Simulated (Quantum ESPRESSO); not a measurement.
# O K-edge XANES of AgClO4 (I-42m), part 3 of 3

What does one-electron theory with a core hole give for the O K edge of AgClO4 (I-42m)?

Quantum ESPRESSO 7.5; X-ray absorption near-edge structure, plane-wave PAW PBEsol, one-electron final states by a Lanczos continued fraction.

So far. Step 8 (Spectrum with FCH, O atom 3): Main maxima below 24 eV (height): 1.0 eV (3.58), 1.9 eV (2.56), 3.0 eV (2.89), 7.8 eV (0.80), 11.8 eV (1.10) and 20.9 eV (0.87).  Step 8 (Spectrum with FCH, O atom 3): The hole costs E(hole) − E(ground) = 532.26 eV, and the lowest empty level of the hole cell lies at 6.52 eV, which puts the zero at 538.78 eV. One term is added: -8.91 eV, since the hole is spin-paired here and a spin-polarised one costs that much less in the free atom (computed apart).

### Step 9. Another broadening

The final state's lifetime shortens with energy, so measured features broaden above the edge; the saved Lanczos coefficients are redrawn with a width that grows.

Input file xspectra_plot.in:

```
&input_xspectra
   calculation='xanes_dipole', edge='K'
   prefix='x', outdir='tmp', xiabs=3, xe0=5.6348
   xonly_plot=.true., x_save_file='xanes.sav'
   xniter=3000, xcheck_conv=20, xerror=0.005
   xcoordcrys=.false., xepsilon(1)=1, xepsilon(2)=0, xepsilon(3)=0
/
&plot
   xnepoint=413, xemin=-10, xemax=45, terminator=.true., cut_occ_states=.true.
   gamma_mode='variable', gamma_energy(1)=4, gamma_energy(2)=25, gamma_value(1)=0.3, gamma_value(2)=2.5
/
&pseudos
   filecore='../O.wfc'
/
&cut_occ
   cut_desmooth=0.1, cut_stepl=0.05, cut_stepu=0.05, cut_ierror=1e-5
/
5 5 4 0 0 0
```

The run is started by

```
OMP_NUM_THREADS=1 xspectra.x -in xspectra_plot.in > xspectra_plot.out
```

The program printed:

```text
     [... banner and references ...]
Reading input_file
     -------------------------------------------------------------------------

     calculation: xanes_dipole

     xonly_plot: TRUE
        => only the spectrum plot

     main plot parameters:
        cut_occ_states: TRUE
        gamma_mode:  variable
        -> first, constant up to point ( 4.00, 0.30) [eV]
        -> then, linear up to point (25.00, 2.50) [eV]
        -> finally, constant up to xemax
        xemin [eV]: -10.00
        xemax [eV]:  45.00
        xnepoint:  413
[...]
xemin [eV]: -10.00
        xemax [eV]:  45.00
        xnepoint:  413
        energy-dependent broadening parameter:
         -> first, constant up to point ( 4.00, 0.30) [eV]
         -> then, linear up to point (25.00, 2.50) [eV]
         -> finally, constant up to xemax
        Core level energy [eV]:  -543.1
         (from electron binding energy of neutral atoms in X-ray data booklet)

     Cross-section successfully written in xanes.dat

     -------------------------------------------------------------------------
                                END JOB XSpectra
     -------------------------------------------------------------------------
[key lines of the parts left out:]
Fermi level [eV]:   4.7510
```

It took 3 s on 1 MPI rank of Arm Neoverse V2, shared host; peak memory 0.05 GiB.

With a Lorentzian half width 0.3 eV up to 4 eV, rising linearly to 2.5 eV at 25 eV (counted from xe0, 0.9 eV below the zero used here), the maxima are 1.0 eV (4.25), 1.9 eV (2.70), 3.0 eV (3.30), 7.4 eV (0.72), 11.7 eV (0.85) and 20.4 eV (0.69).

### Step 10. Spectrum with FCH, other settings, O atom 3

A test of how far the spectrum depends on this setting.

Changed against the first core-hole run: reconstruction radius r_paw to 5 bohr.

Input file xspectra.in:

```
&input_xspectra
   calculation='xanes_dipole', edge='K'
   prefix='x', outdir='tmp', xiabs=3, xe0=5.6348
   xonly_plot=.false., x_save_file='xanes.sav'
   xniter=3000, xcheck_conv=20, xerror=0.005
   xcoordcrys=.false., xepsilon(1)=1, xepsilon(2)=0, xepsilon(3)=0
/
&plot
   xnepoint=413, xemin=-10, xemax=45, terminator=.true., cut_occ_states=.true.
   xgamma=0.4
/
&pseudos
   filecore='../O.wfc', r_paw(1)=5
/
&cut_occ
   cut_desmooth=0.1, cut_stepl=0.05, cut_stepu=0.05, cut_ierror=1e-5
/
5 5 4 0 0 0
```

The run is started by

```
OMP_NUM_THREADS=1 mpirun --oversubscribe --bind-to none -np 4 xspectra.x -nk 4 -in xspectra.in > xspectra.out
```

The program printed:

```text
     [... banner and references ...]
Reading input_file

     calculation: xanes_dipole

     xepsilon  [cartesian coordinates]:   1.000000   0.000000   0.000000

     xonly_plot: FALSE
        => complete calculation: Lanczos + spectrum plot

     filecore (core-wavefunction file): ../O.wfc

     main plot parameters:
        cut_occ_states: TRUE
        gamma_mode:  constant
        -> using xgamma [eV]:  0.40
        xemin [eV]: -10.00
        xemax [eV]:  45.00
        xnepoint:  413
        xe0 [eV]:   5.634800 (energy zero read in input file)

[...]
Results of STEP 1 successfully written in x_save_file
     x_save_file name:
     ->  xanes.sav
     x_save_file version:  2

     ... End STEP 1 ...

     ... Begin STEP 2 ...

     The spectrum is calculated using the following parameters:
        xe0 [eV]:    5.6348
        the occupied states are elimintate from the spectrum
        xemin [eV]: -10.00
        xemax [eV]:  45.00
        xnepoint:  413
        constant broadening parameter [eV]:    0.400
        Core level energy [eV]:  -543.1
         (from electron binding energy of neutral atoms in X-ray data booklet)

     Cross-section successfully written in xanes.dat

     ... End STEP 2 ...

                                END JOB XSpectra
```

Wall time 82 s (4 MPI ranks); peak memory 0.21 GiB; 5.5 min of CPU time.

A radius that reaches the neighbours lies outside the range of the PAW reconstruction, so the change is an artefact.

The scaled spectrum changes by 44 % r.m.s. Another feature, at 3.0 eV (3.72), becomes the highest below 16 eV; the one at 1.0 eV (3.58) is now at 1.0 eV (3.37).

```tsv
E (eV)	first run	this run
-2.0	0.12	0.12
-0.5	0.39	0.39
1.0	3.58	3.37
2.5	2.27	3.03
4.0	0.92	1.35
5.5	0.52	1.04
7.0	0.75	1.42
8.5	0.54	0.86
10.0	0.74	0.82
11.5	1.06	0.60
13.0	0.78	0.32
14.5	0.53	0.16
16.0	0.45	0.11
17.5	0.57	0.09
19.0	0.80	0.09
20.5	0.81	0.11
22.0	0.78	0.16
23.5	0.69	0.15
25.0	0.58	0.18
26.5	0.55	0.23
28.0	0.54	0.32
29.5	0.58	0.40
31.0	0.51	0.45
```

### Step 11. Cell without a hole, the energy reference

The cell and mesh change for the next run, so it gets a reference energy of its own.

Input file scf.in:

```
&control
   calculation='scf', prefix='x', pseudo_dir='../pp', outdir='tmp', tprnfor=.true.
/
&system
   ibrav=0, nat=6, ntyp=3, nbnd=25
   ecutwfc=50, ecutrho=360
   occupations='fixed'
/
&electrons
   conv_thr=6.0e-08, electron_maxstep=120
   mixing_beta=0.5
/
ATOMIC_SPECIES
Ag 1.0 Ag.pbesol-n-kjpaw.UPF
Cl 1.0 Cl.pbesol-nl-kjpaw.UPF
O 1.0 O.pbesol-n-kjpaw.UPF
CELL_PARAMETERS angstrom
  -2.48800000 2.48800000 3.37300000
  2.48800000 -2.48800000 3.37300000
  2.48800000 2.48800000 -3.37300000
ATOMIC_POSITIONS crystal
Ag   0.50000000 0.50000000 0.00000000
Cl   0.00000000 0.00000000 0.00000000
O    0.03940000 0.70880000 0.00000000
O    0.96060000 0.96060000 0.66940000
O    0.70880000 0.03940000 0.00000000
O    0.29120000 0.29120000 0.33060000
K_POINTS automatic
5 5 5 0 0 0
```

The run is started by

```
OMP_NUM_THREADS=1 mpirun --oversubscribe --bind-to none -np 4 pw.x -nk 4 -in scf.in > scf.out
```

The program printed:

```text
     [... banner and references ...]
[banner, memory and clock lines left out]
using ibrav=0 with symmetry is DISCOURAGED, use correct ibrav instead

     G-vector sticks info

     bravais-lattice index     =            0
     lattice parameter (alat)  =       9.2108  a.u.
     unit-cell volume          =     563.6035 (a.u.)^3
     number of atoms/cell      =            6
     number of atomic types    =            3
     number of electrons       =        42.00
[...]
atom    1 type  1   force =     0.00000000    0.00000000    0.00000000
     atom    2 type  2   force =     0.00000000    0.00000000    0.00000000
     atom    3 type  3   force =    -0.04241911    0.04241911   -0.03930443
     atom    4 type  3   force =    -0.04241911   -0.04241911    0.03930443
     atom    5 type  3   force =     0.04241911   -0.04241911   -0.03930443
     atom    6 type  3   force =     0.04241911    0.04241911    0.03930443

     Total force =     0.143438     Total SCF correction =     0.000250

     XML data file, charge density, pseudopotentials, collected wavefunctions
[key lines of the parts left out:]
!    total energy              =    -592.17948871 Ry
convergence has been achieved in  13 iterations
```

Elapsed: 20 s, on 4 MPI ranks; peak memory 0.15 GiB.

Reference energy: -165286.660 eV with the cores included.

### Step 12. Cell with FCH, O atom 3

A smaller cell brings the holes closer; here they are 4.9 Å apart.

Changed against the first core-hole run: supercell atoms from 12 to 6.

scf.in: that of step 11 with these lines changed.

```diff
@@ -4,5 +4,6 @@
 &system
-   ibrav=0, nat=6, ntyp=3, nbnd=25
+   ibrav=0, nat=6, ntyp=4, nbnd=25
    ecutwfc=50, ecutrho=360
    occupations='fixed'
+   tot_charge=1
 /
@@ -15,2 +16,3 @@
 Cl 1.0 Cl.pbesol-nl-kjpaw.UPF
+O0 1.0 O.pbesol-n-kjpaw-1sch.UPF
 O 1.0 O.pbesol-n-kjpaw.UPF
@@ -23,3 +25,3 @@
 Cl   0.00000000 0.00000000 0.00000000
-O    0.03940000 0.70880000 0.00000000
+O0   0.03940000 0.70880000 0.00000000
 O    0.96060000 0.96060000 0.66940000
```

The program printed:

```text
     [... banner and references ...]
[banner, memory and clock lines left out]
using ibrav=0 with symmetry is DISCOURAGED, use correct ibrav instead

     G-vector sticks info

     bravais-lattice index     =            0
     lattice parameter (alat)  =       9.2108  a.u.
     unit-cell volume          =     563.6035 (a.u.)^3
     number of atoms/cell      =            6
     number of atomic types    =            4
     number of electrons       =        42.00
[...]
atom    1 type  1   force =    -0.01127718    0.01127718   -0.00309072
     atom    2 type  2   force =     0.24275971   -0.24275971    0.23402592
     atom    3 type  3   force =    -0.14865843    0.14865843   -0.15081603
     atom    4 type  4   force =    -0.05848808    0.00807355   -0.01375467
     atom    5 type  4   force =    -0.01626247    0.01626247   -0.05260983
     atom    6 type  4   force =    -0.00807355    0.05848808   -0.01375467

     Total force =     0.500488     Total SCF correction =     0.000739

     XML data file, charge density, pseudopotentials, collected wavefunctions
[key lines of the parts left out:]
!    total energy              =    -602.81269004 Ry
convergence has been achieved in  12 iterations
```

It took 31 s on 4 MPI ranks; peak memory 0.16 GiB; 2 min of CPU time.

Energy with the hole: -164754.743 eV, cores included.

### Step 13. Spectrum with FCH, O atom 3

Changed against the first core-hole run: supercell atoms from 12 to 6.

xspectra.in: that of step 10 with these lines changed.

```diff
@@ -2,3 +2,3 @@
    calculation='xanes_dipole', edge='K'
-   prefix='x', outdir='tmp', xiabs=3, xe0=5.6348
+   prefix='x', outdir='tmp', xiabs=3, xe0=5.3976
    xonly_plot=.false., x_save_file='xanes.sav'
@@ -12,3 +12,3 @@
 &pseudos
-   filecore='../O.wfc', r_paw(1)=5
+   filecore='../O.wfc'
 /
@@ -17,2 +17,2 @@
 /
-5 5 4 0 0 0
+6 6 6 0 0 0
```

The run is started by

```
OMP_NUM_THREADS=1 mpirun --oversubscribe --bind-to none -np 4 xspectra.x -nk 4 -in xspectra.in > xspectra.out
```

The program printed:

```text
     [... banner and references ...]
Reading input_file

     calculation: xanes_dipole

     xepsilon  [cartesian coordinates]:   1.000000   0.000000   0.000000

     xonly_plot: FALSE
        => complete calculation: Lanczos + spectrum plot

     filecore (core-wavefunction file): ../O.wfc

     main plot parameters:
        cut_occ_states: TRUE
        gamma_mode:  constant
        -> using xgamma [eV]:  0.40
        xemin [eV]: -10.00
        xemax [eV]:  45.00
        xnepoint:  413
        xe0 [eV]:   5.397600 (energy zero read in input file)

[...]
Results of STEP 1 successfully written in x_save_file
     x_save_file name:
     ->  xanes.sav
     x_save_file version:  2

     ... End STEP 1 ...

     ... Begin STEP 2 ...

     The spectrum is calculated using the following parameters:
        xe0 [eV]:    5.3976
        the occupied states are elimintate from the spectrum
        xemin [eV]: -10.00
        xemax [eV]:  45.00
        xnepoint:  413
        constant broadening parameter [eV]:    0.400
        Core level energy [eV]:  -543.1
         (from electron binding energy of neutral atoms in X-ray data booklet)

     Cross-section successfully written in xanes.dat

     ... End STEP 2 ...

                                END JOB XSpectra
```

It took 1.7 min on 4 MPI ranks; peak memory 0.12 GiB; 6.9 min of CPU time.

```tsv
E (eV)	first run	this run
-2.0	0.12	0.09
-1.0	0.25	0.16
0.0	0.80	0.40
1.0	3.58	1.80
2.0	2.51	2.69
3.0	2.89	2.06
4.0	0.92	1.86
5.0	0.62	0.63
6.0	0.57	0.75
7.0	0.75	0.85
8.0	0.74	0.76
9.0	0.51	0.38
10.0	0.74	0.70
11.0	0.90	0.75
12.0	1.06	0.91
13.0	0.78	0.92
14.0	0.59	0.63
15.0	0.49	0.55
16.0	0.45	0.47
17.0	0.54	0.52
18.0	0.63	0.65
19.0	0.80	0.79
20.0	0.79	0.82
21.0	0.86	0.85
22.0	0.78	0.78
23.0	0.71	0.74
24.0	0.63	0.61
25.0	0.58	0.61
26.0	0.54	0.54
27.0	0.53	0.50
28.0	0.54	0.55
29.0	0.57	0.59
30.0	0.57	0.60
31.0	0.51	0.51
32.0	0.53	0.57
```

Against the first run the r.m.s. difference is 34 %. A shift of +0.6 eV leaves 10 %. The highest intensity below 16 eV goes from 1.0 eV (3.58) to 1.6 eV (3.21).

The photon energy of the zero moves by -0.25 eV.

### Step 14. What the core hole does

Both curves are counted from their own zero, so only the shift of weight within the empty states shows.

```tsv
E (eV)	no hole	FCH
-2.0	0.04	0.12
-1.0	0.06	0.25
0.0	0.11	0.80
1.0	0.29	3.58
2.0	0.59	2.51
3.0	0.89	2.89
4.0	3.64	0.92
5.0	2.30	0.62
6.0	1.38	0.57
7.0	1.26	0.75
8.0	1.04	0.74
9.0	0.62	0.51
10.0	0.79	0.74
11.0	0.84	0.90
12.0	0.84	1.06
13.0	1.09	0.78
14.0	0.77	0.59
15.0	0.74	0.49
16.0	0.53	0.45
17.0	0.56	0.54
18.0	0.66	0.63
19.0	0.76	0.80
20.0	0.75	0.79
21.0	0.78	0.86
22.0	0.74	0.78
23.0	0.79	0.71
24.0	0.72	0.63
25.0	0.64	0.58
26.0	0.66	0.54
27.0	0.59	0.53
28.0	0.58	0.54
29.0	0.62	0.57
30.0	0.58	0.57
31.0	0.51	0.51
32.0	0.53	0.53
```

With each curve scaled to its own mean, the area from −2 to 6 eV with the hole is 10.9 against 8.7, and the centre of weight from −1 to 20 eV moves by -1.4 eV, while the pattern of peaks shifts by -3.0 eV: the hole pulls the absorber's empty states down.

### Step 15. Runs not followed above

These runs aren't followed: redraws of a spectrum that repeat one shown, runs with a planted fault or a state judged unsound, or a program's part that gave no sound spectrum.

| program | step | status | elapsed |
| --- | --- | --- | --- |
| Quantum ESPRESSO | spectrum with FCH, other settings | converged | 2 min |

### Step 16. Outcome

```json
{"absorber and edge": "O K, atom 3 of the ground-state input (counted from 1)", "surroundings": "1 Cl at 1.44 Å (terminal, site symmetry m)", "highest intensity below 16 eV": "1.0 eV above the zero, height 3.58", "photon energy of the zero, with the added terms": "529.9 eV (raw 538.8 eV; PBEsol puts this hole about 2 eV below PBE, itself good to a few eV)"}
```

What this shows: The O K edge of atom 3, with 1 Cl at 1.44 Å (terminal, site symmetry m), has its highest intensity of the first 16 eV at 1.0 eV above the zero, near 531 eV in photon energy (PBEsol puts this hole about 2 eV below PBE, itself good to a few eV), 3.6 times the mean level of the first 20 eV (Lorentzian half width 0.4 eV). With each curve scaled to its own mean, the area from −2 to 6 eV with the hole is 10.9 against 8.7, and the centre of weight from −1 to 20 eV moves by -1.4 eV, while the pattern of peaks shifts by -3.0 eV: the hole pulls the absorber's empty states down. Changing the supercell atoms from 12 to 6 alters the shape by 34 % r.m.s., so the choice matters here. At the O K edge of atom 3 polarisation matters most near 2.9 eV, where the curves differ by 0.8 on this scale. The holes are only 5.0 Å apart, so the shape is probably not converged with cell size; no larger cell was run here. The structure is a published determination, not relaxed.

[Banner, clock and machine lines of the logs are left out without a mark of their own.]

[Logs are printed without paths, hosts, clocks, repeated set-up lines and the standing remarks that a program may print on its own settings, such as how far it seeks lower states.]

[Hosts, paths, dates, database ids (printed as entryN), source tags and the programs' standing remarks are cut or masked in the printed files.]

[Lists of maxima count a maximum above −3 eV only where it reaches 4 % of the highest in the window and stands out from its surroundings by 2 % of it (1.5 % where it reaches 55 %); shoulders and weaker maxima are passed over, and of the rest the first, up to two pre-edge ones and the few strongest are named.]
